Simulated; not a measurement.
# ZrS2: B_T against temperature, fitted and tested on a withheld row

System: ZrS2, 1 Zr and 2 S in the cell, space group P-3m1. Cell as run: a = 3.628, b = 3.628, c = 5.885 Å, angles 90.0, 90.0, 120.0°, 3 atoms. From the study “ZrS2 (P-3m1): thermal expansion from first principles”.

Method: DFT PBEsol, scalar-relativistic, plane waves, PAW; PAW set soft_1. Settings shared by all rows: cutoff 487.2 eV, 9×9×6 k-mesh, fixed occupations, search for lower states off, 3×3×2 q-mesh, PAW set soft 1. The program's warnings: phonon interpolation lacks quadrupole term and thermal expansion settings.

Quasi-harmonic; a, b, c are the run's own cell vectors.

Computed values, one withheld:

| temperature (K) | B_T (GPa) |
| --- | --- |
| 0 | 16.75 |
| 50 | 16.56 |
| 100 | 16.21 |
| 150 | 15.84 |
| 200 | 15.47 |
| 250 | 15.10 |
| 298.15 | 14.76 |
| 300 | 14.75 |
| 350 | ? |
| 400 | 14.05 |
| 450 | 13.72 |
| 500 | 13.39 |
| 550 | 13.08 |
| 600 | 12.77 |
| 650 | 12.47 |
| 700 | 12.18 |
| 750 | 11.90 |
| 800 | 11.62 |

Fit the rows given and predict the B_T at temperature = 350 K.

**Law.** Once most modes are excited, both the growth of the volume and the vibrations' own part of the curvature go almost in proportion to T, so B_T is close to a straight line. Only rows from 300 K up are used. In symbols, B_T = c0 + c1 τ, τ = T/100 K, with B_T in GPa.

**Fit.** Least squares on 10 rows: the means are 5.7 for τ and 12.993 for the value; the sums about the means are Sxx = 23.1 and Sxy = -14.376. So c1 = Sxy/Sxx = -0.62234 and c0 = 12.993 − c1 × 5.7 = 16.5403.

| temperature (K) | τ | computed | fit | computed − fit |
| --- | --- | --- | --- | --- |
| 300 | 3 | 14.75 | 14.673 | 0.077 |
| 400 | 4 | 14.05 | 14.051 | -0.001 |
| 450 | 4.5 | 13.72 | 13.740 | -0.020 |
| 500 | 5 | 13.39 | 13.429 | -0.039 |
| 550 | 5.5 | 13.08 | 13.117 | -0.037 |
| 600 | 6 | 12.77 | 12.806 | -0.036 |
| 650 | 6.5 | 12.47 | 12.495 | -0.025 |
| 700 | 7 | 12.18 | 12.184 | -0.004 |
| 750 | 7.5 | 11.90 | 11.873 | 0.027 |
| 800 | 8 | 11.62 | 11.562 | 0.058 |

The modulus falls by 0.622 GPa for each 100 K, 4.2 % of its value at 300 K.

**Prediction.** At temperature = 350 K, τ = 3.5, so the law predicts 14.362 GPa. The computed value is 14.39 GPa, 0.028 above the prediction (0.2 % of it). The row lies between fitted rows, so this is an interpolation. The miss is smaller than the rms residual of the fit, 0.039.

Run time: 2.1 min on 1 × NVIDIA GB200 (shared by up to 2 runs) with 18 threads of Arm Neoverse V2, shared host (DFPT phonons and thermal expansion, PBEsol, ZrS2, 3 atoms, k-mesh 9×9×6, cutoff 487.2 eV, q-mesh 3×3×2).

[Hosts, paths, dates, database ids (printed as entryN), source tags and the programs' standing remarks are cut or masked in the printed files.]

[A step with changed settings may run another functional than the one named; its input shows which.]

[Pressures of single members of a volume series are the stress at the run's cutoff; with an incomplete basis they can lie off −dE/dV of the same runs, and they are not shown converged.]
